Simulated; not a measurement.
# The self-interstitial O_i (4-fold void) in TiO2 (I4_1/amd) at charge 0

One charge state (0) of a self-interstitial in TiO2 (I4_1/amd), run in a cell of 96 host atoms with 1 O put in.

Calculated with an electronic-structure code; plane-wave PAW DFT, r2SCAN; relaxation and single points of a defect supercell.

## Step 1: Set-up

The cell holds 97 atoms: 32 Ti and 65 O. Its edges and angles: a = 10.684 Å, b = 10.684 Å, c = 9.593 Å, α = 90.0°, β = 90.0°, γ = 90.0°. It derives from TiO2 (space group I4_1/amd). Nearest the centre at fractional (0.625, 0.375, 0.250): O97 at 0.00 Å, O64 at 1.93 Å, O85 at 1.93 Å, O95 at 1.93 Å, O70 at 1.93 Å, Ti53 at 2.67 Å, Ti56 at 2.67 Å, Ti77 at 2.67 Å.

The host's dielectric constants go in as inputs: (6.86, 6.86, 6.30) for the electrons alone, (65.68, 65.68, 30.22) with the ions, computed on the host (DFPT, PBEsol, on the r2SCAN cell), and a cell off the functional's own equilibrium shifts the ionic part.

The cell's shortest repeat is 9.6 Å.

The run is spin-polarised, with the moment locked to 2 μB.

## Step 2: Relaxing the atoms, r2SCAN

Random displacements of about 0.05 Å break the site symmetry at the start, so that the relaxation can reach a distorted minimum if there is one. Forces are taken at one point at (¼, ¼, ¼). The moment is locked at 2 μB to get this spin state; other moments, where tried, are runs of their own.

q0_M2.relax/input.yaml reads:

```yaml
crystal:
  lattice:
    - [3.77722781, 3.77722781, 0.0]
    - [-3.77722781, 3.77722781, 0.0]
    - [0.0, 0.0, 9.59309384]
  atoms:
    - { symbol: Ti, position: [0.0, 0.0, 0.0] }
    - { symbol: Ti, position: [0.0, 0.5, 0.5] }
    - { symbol: Ti, position: [0.5, 0.0, 0.5] }
    - { symbol: Ti, position: [0.5, 0.5, 0.0] }
    - { symbol: Ti, position: [0.25, 0.25, 0.25] }
    - { symbol: Ti, position: [0.25, 0.75, 0.75] }
    - { symbol: Ti, position: [0.75, 0.25, 0.75] }
    - { symbol: Ti, position: [0.75, 0.75, 0.25] }
    - { symbol: O, position: [0.25, 0.25, 0.45716038] }
    - { symbol: O, position: [0.25, 0.75, 0.95716038] }
    - { symbol: O, position: [0.75, 0.25, 0.95716038] }
    - { symbol: O, position: [0.75, 0.75, 0.45716038] }
    - { symbol: O, position: [0.0, 0.0, 0.20716038] }
    - { symbol: O, position: [0.0, 0.5, 0.70716038] }
    - { symbol: O, position: [0.5, 0.0, 0.70716038] }
    - { symbol: O, position: [0.5, 0.5, 0.20716038] }
    - { symbol: O, position: [0.25, 0.25, 0.04283962] }
    - { symbol: O, position: [0.25, 0.75, 0.54283962] }
    - { symbol: O, position: [0.75, 0.25, 0.54283962] }
    - { symbol: O, position: [0.75, 0.75, 0.04283962] }
    - { symbol: O, position: [0.0, 0.0, 0.79283962] }
    - { symbol: O, position: [0.0, 0.5, 0.29283962] }
    - { symbol: O, position: [0.5, 0.0, 0.29283962] }
    - { symbol: O, position: [0.5, 0.5, 0.79283962] }
  supercell: [2, 2, 1]
  defects: [{ interstitial: { symbol: O, position: [0.625, 0.375, 0.25] } }]
basis:
  ecutwfc: 500
  xc_grid: 2
hamiltonian:
  xc: r2scan
  pseudopotentials: { kind: paw, paw: { folder: soft_1 } }
kpoints:
  mp_grid: { grid: [1, 1, 1], shift: [0.25, 0.25, 0.25] }
magnetization:
  spin_polarized: true
  initial_magnetization: 2
  spin_locking: { lock_magnetization: hard }
scf:
  occupations: { method: fixed }
  max_iter: 100
output:
  forces: true
  charged_corrections: { epsilon: [6.86, 6.86, 6.3], static_epsilon: [65.68, 65.68, 30.22] }
relax:
  f_tol: 0.02
  max_steps: 80
  random_displacement: { amplitude: 0.05, seed: 9379 }
checkpoint:
  write: "../q0_M2.relax.run"
  compress: false
  write_wavefunctions: true
  write_every: 100000
```

Started as:

```sh
$ dft run input.yaml --threads 32 --pin off --max-ram 56524MiB --backend cuda --events-out ev --progress --plain --runs-dir out --max-vram 78GiB
```

Output:

```text
Warning: This run holds its total moment fixed (magnetization.spin_locking.lock_magnetization: hard) and mixes its density by anderson or broyden (scf.mixing.algorithm, typed or taken by auto). Slabs  [...]
Engine: dft, aarch64-unknown-linux-gnu
[...]
Pseudopotential: Ti, paw, valence charge 12, recommended cutoff 500 eV (meta_gga), soft_1/Ti.paw
Pseudopotential: O, paw, valence charge 6, recommended cutoff 500 eV (meta_gga), soft_1/O.paw
Functional definition: r2SCAN
[...]
Crystal: 97 atoms, lattice volume = 1094.952 Å³
Basis set: ecut = 500 eV, 27819 PW (Γ), exchange–correlation on 160×160×144 points (8 copies of the dense FFT grid, shifted against one another)
[...]
SCF iter  13: F=-117241.077740 eV  HF=-117241.077736 eV  |F-HF|=3.89e-6  |Δ(HF+E_count)|=   1.98e-5  Δρ=1.87e-5 (↑1.87e-5 ↓1.87e-5)  dr2=8.19e-6  dr2_τ=1.72e-7  dr2_m=1.76e-8  M=2.000 μB ∫|m|=2.167 μB [...]
SCF 1 converged in 13 iterations: F = -117241.077740 eV  dr2 = 8.19e-6
[...]
relax step   1: F+E_penalty+E_count = -117241.07774019 eV  Δ(F+E_penalty+E_count) = +0.000e0 eV  max|allowed force component| = 2.999e0 eV/Å  Δτ_max = 0.0000 Å  (13 SCF iters, dr2 threshold 1.00e-5 eV [...]
[... the SCF cycles and remarks between the steps are left out from here to the last step ...]
relax step   9: F+E_penalty+E_count = -117244.90249971 eV  Δ(F+E_penalty+E_count) = -6.447e-2 eV  max|allowed force component| = 3.339e-1 eV/Å  Δτ_max = 0.1949 Å  (10 SCF iters, dr2 threshold 1.50e-5  [...]
relax step  11: F+E_penalty+E_count = -117244.98318697 eV  Δ(F+E_penalty+E_count) = -7.707e-2 eV  max|allowed force component| = 2.839e-1 eV/Å  Δτ_max = 0.1229 Å  (8 SCF iters, dr2 threshold 1.00e-4 e [...]
[...]
relax step  19: F+E_penalty+E_count = -117245.03145517 eV  Δ(F+E_penalty+E_count) = -5.592e-4 eV  max|allowed force component| = 2.305e-2 eV/Å  Δτ_max = 0.0137 Å  (8 SCF iters, dr2 threshold 2.17e-6 e [...]
[...]
SCF converged after 2 iterations
[...]
```

Elapsed: 30 s, on 1 × NVIDIA GB200 with 32 threads of Arm Neoverse V2, shared host; peak memory 2.9 GiB; 100 s of CPU time.

Step by step:

```
step  energy less that of the first step (eV)  largest force component (eV/Å)
   1                                   0.0000                          2.9993
   2                                  -2.6443                          1.4220
   3                                  -3.3924                          0.4682
   4                                  -3.5637                          0.2167
   5                                  -3.6180                          0.4647
   6                                  -3.6802                          0.3749
   7                                  -3.7256                          0.2048
   8                                  -3.7603                          0.2242
   9                                  -3.8248                          0.3339
  10                                  -3.8284                          0.6999
  11                                  -3.9054                          0.2839
  12                                  -3.6300                          0.9018
  13                                  -3.9412                          0.1087
  14                                  -3.9445                          0.0853
  15                                  -3.9483                          0.0603
  16                                  -3.9275                          0.3593
  17                                  -3.9517                          0.0625
  18                                  -3.9532                          0.0539
  19                                  -3.9537                          0.0230
  20                                  -3.9540                          0.0110
```

Relaxation steps 12, 16 were tried and not accepted.

The atoms that moved most (Å, from the sites as typed, ahead of the random displacement, the mean shift of all atoms taken out):

| atom | dx | dy | dz | length |
| --- | --- | --- | --- | --- |
| O97 | -0.847 | 0.045 | -0.483 | 0.976 |
| O85 | -0.890 | 0.002 | -0.065 | 0.892 |
| O94 | -0.023 | 0.194 | 0.051 | 0.202 |
| O70 | 0.034 | -0.187 | 0.045 | 0.195 |
| O47 | -0.009 | -0.190 | 0.034 | 0.193 |
| Ti8 | 0.022 | 0.136 | 0.006 | 0.138 |
| O12 | 0.015 | 0.129 | -0.021 | 0.132 |
| O95 | -0.006 | 0.074 | -0.109 | 0.132 |

The largest force component ends at 0.0110 eV/Å, within the tolerance of 0.02 eV/Å. The energy fell by 3.95 eV, counted from the randomly displaced start.

Neighbours of O97 at the end:

| atom | distance (Å) |
| --- | --- |
| O85 | 1.932 |
| Ti8 | 2.123 |
| Ti73 | 2.132 |
| Ti77 | 2.136 |
| O95 | 2.237 |
| O70 | 2.480 |
| O58 | 2.556 |
| O20 | 2.604 |
| O89 | 2.626 |

## Step 3: Levels and charges at this geometry

Defect states can disperse in a cell of this size, so the energy is taken again at a 2×2×2 shifted mesh, on the relaxed structure. This run also reports how far each state near the gap is spread, and the spin density at the nuclei.

The sampling is now a 2×2×2 shifted mesh.

q0_M2.point/input.yaml reads:

```yaml
crystal:
  checkpoint: "../q0_M2.relax.run"
  host: checkpoint
basis:
  ecutwfc: 500
  xc_grid: 2
hamiltonian:
  xc: r2scan
  pseudopotentials: { kind: paw, paw: { folder: soft_1 } }
kpoints:
  mp_grid: { grid: [2, 2, 2], shift: [0.5, 0.5, 0.5] }
magnetization:
  spin_polarized: true
  initial_magnetization: 2
  spin_locking: { lock_magnetization: hard }
scf:
  occupations: { method: fermi_dirac, width: 0.01 }
  max_iter: 100
output:
  forces: true
  eigenvalues: true
  charged_corrections:
    epsilon: [6.86, 6.86, 6.3]
    static_epsilon: [65.68, 65.68, 30.22]
    defect_position: [0.625, 0.375, 0.25]
  eigenstates: { localisation: true }
  populations: true
  efg: {}
  band_densities: [{ bands: [v1, v1] }, { bands: [c1, c1] }]
  write_density: true
  write_potential: true
  volumetric_format: npy
checkpoint:
  read: "../q0_M2.relax.run"
  write: "../q0_M2.point.run"
  compress: false
  write_wavefunctions: false
  write_every: 100000
```

Output:

```text
[...]
crystal.checkpoint: the structure is that of <dir>, a `relax` run, at its step 20: its result, under r2scan at a charge of 0 e; 97 atoms read, 0 with a starting moment; crystal.structure_sha256 for th [...]
[...]
Crystal: 97 atoms, lattice volume = 1094.952 Å³
Basis set: ecut = 500 eV, 27819 PW (Γ), exchange–correlation on 160×160×144 points (8 copies of the dense FFT grid, shifted against one another)
Bands: 485, of which v1, the nominal top of the filled ones, is band 387 counted from 1 (386 counted from 0)
[...]
k-points: 4 of 8 (time reversal used)
[...]
SCF iter   1: F=—  HF=-117245.028206 eV  |F-HF|=—  |Δ(HF+E_count)|=         —  Δρ=8.87e-5 (↑7.16e-5 ↓8.87e-5)  dr2=2.37e-4  dr2_τ=3.73e-6  dr2_m=7.41e-6  M=2.000 μB ∫|m|=2.340 μB  β_m=1.20  ethr=4.51e [...]
[...]
SCF 1 converged in 7 iterations: F = -117245.033110 eV  dr2 = 5.20e-8
[...]
SCF converged after 7 iterations
[...]
--- Löwdin populations: 97 sites ---
[...]
spilling = 0.003247 (of n_electrons = 774.000000)
--- Band densities, each state counted as filled ---
[...]
```

Elapsed: 12 s, on 1 × NVIDIA GB200 with 32 threads; peak memory 3.8 GiB.

Under r2SCAN at a 2×2×2 shifted mesh the largest force component on this structure is 0.02 eV/Å.

From eigenstates.tsv, first k-point; energies on the run's zero. The participation number counts the atoms that a state is spread over, of 97; bands count from 0.

```csv
spin,band,energy (eV),occupation,participation,largest share on,share
down,380,6.650,1.00,49.1,O69,0.04
down,381,6.666,1.00,38.1,O24,0.07
down,382,6.715,1.00,31.5,O94,0.11
down,383,6.752,1.00,38.2,O20,0.07
down,384,6.814,1.00,39.6,O43,0.05
down,385,6.854,1.00,18.9,O70,0.14
down,386,7.809,0.00,3.5,O95,0.50
down,387,9.575,0.00,4.8,O85,0.31
down,388,9.837,0.00,32.9,Ti79,0.05
down,389,9.949,0.00,29.6,Ti2,0.06
down,390,10.145,0.00,41.7,Ti80,0.04
up,382,6.656,1.00,42.8,O10,0.06
up,383,6.676,1.00,51.3,O44,0.04
up,384,6.694,1.00,34.8,O70,0.08
up,385,6.783,1.00,29.2,O16,0.09
up,386,6.807,1.00,39.9,O43,0.04
up,387,7.353,1.00,3.5,O85,0.38
up,388,9.832,0.00,35.5,Ti79,0.05
up,389,9.936,0.00,33.0,Ti2,0.05
up,390,10.136,0.00,41.5,Ti80,0.04
up,391,10.220,0.00,38.1,Ti75,0.05
up,392,10.248,0.00,37.5,Ti32,0.06
```

Under r2SCAN at the first k-point of a 2×2×2 shifted mesh, the highest filled state is spin up, spread over 4 of 97 atoms, and the lowest empty one, 0.46 eV above it, is spin down, spread over 4 of 97 atoms.

The largest moments in the atoms' spheres: O97 0.66, O95 0.58, O85 0.48, O37 0.05, O64 0.03, O20 0.02 μB.

Isotropic hyperfine couplings from the contact spin densities (Fermi contact term with core polarisation, no dipolar part), the largest:

| atom | isotope | distance from the centre (Å) | contact spin density (e/Å³) | A (MHz) |
| --- | --- | --- | --- | --- |
| O97 | 17O | 0.98 | 1.10 | -49.5 |
| O95 | 17O | 1.98 | 0.781 | -35.1 |
| O85 | 17O | 2.82 | 0.550 | -24.7 |
| O37 | 17O | 4.19 | 0.117 | -5.3 |
| Ti77 | 47Ti | 2.67 | -0.278 | 5.2 |
| O64 | 17O | 1.92 | 0.0893 | -4.0 |
| Ti8 | 47Ti | 2.56 | -0.148 | 2.8 |
| O47 | 17O | 4.35 | 0.0517 | -2.3 |
| O35 | 17O | 4.73 | 0.0496 | -2.2 |
| O40 | 17O | 5.62 | 0.0492 | -2.2 |

From the caveats of place-levels on the r2SCAN run of this state at a 2×2×2 shifted mesh, each cut to its opening words:

- charge 0 (2 μB): its displacements don't fall off away from the defect: farther atoms stand 0.016 Å off the host's places
- charge 0 (2 μB): flagged: stability check not made

## Step 4: What came out

| Item | Value |
| --- | --- |
| charge | 0 |
| total moment | 2.00 μB, locked in the input |
| energy over the lowest state of this charge, uncorrected | 2.11 eV |
| energy gained in the first finished relaxation of this state as set up | 3.95 eV, from the start as set up |
| largest displacement from the places given at the start | 0.98 Å |
| neighbours of O97 | O 1.93, Ti 2.12, Ti 2.13, Ti 2.14, O 2.24, O 2.48 Å |
| highest filled state at the first k-point | spin up, spread over 4 of 97 atoms |
| lowest empty state at the first k-point | 0.46 eV above it, spin down, spread over 4 of 97 atoms |
| largest moment in an atom's sphere | 0.66 μB on O97 |
| largest contact hyperfine coupling | -49 MHz (17O, O97) |

At charge 0 the cell relaxes by 3.95 eV from its start (a figure that depends in part on that start) in its first finished relaxation; after the last one (r2SCAN) atoms stand up to 0.98 Å from the places given at the start; at the first k-point the highest filled state is spread over 4 of 97 atoms and the lowest empty one lies 0.46 eV above it. place-levels (r2SCAN) holds charge 0 at 0 μB (lowest) and 2 μB (2.11 eV over the lowest), and puts (+1/0) at 0.15 eV and (0/−1) at 2.28 eV (no change of the lowest state) above the valence top, with a gap of 2.54 eV. Another run of this charge, with another spin or start, lies 2.11 eV lower under r2SCAN at a 2×2×2 shifted mesh, so this is not the ground state. The energy fell by 3.954 eV from the randomly displaced start; against the sites as typed, O97 ends farthest off, by 0.98 Å, once the mean shift is taken out. O97 ends 0.98 Å from where it was put, so the defect's name tells the start alone. What this leaves open: r2SCAN makes the gap too small and tends to spread out bound carriers.

[Logs are printed without paths, hosts, clocks, repeated set-up lines and the standing remarks that a program may print on its own settings, such as how far it seeks lower states.]

[Hosts, paths, dates, database ids (printed as entryN), source tags and the programs' standing remarks are cut or masked in the printed files.]

[A defect's name tells the site on which it was built; relaxed atoms can leave that site.]

[For some hosts the program warned that the k-mesh of the response run may be too coarse for force constants and the static dielectric constant; such warnings are not shown here.]
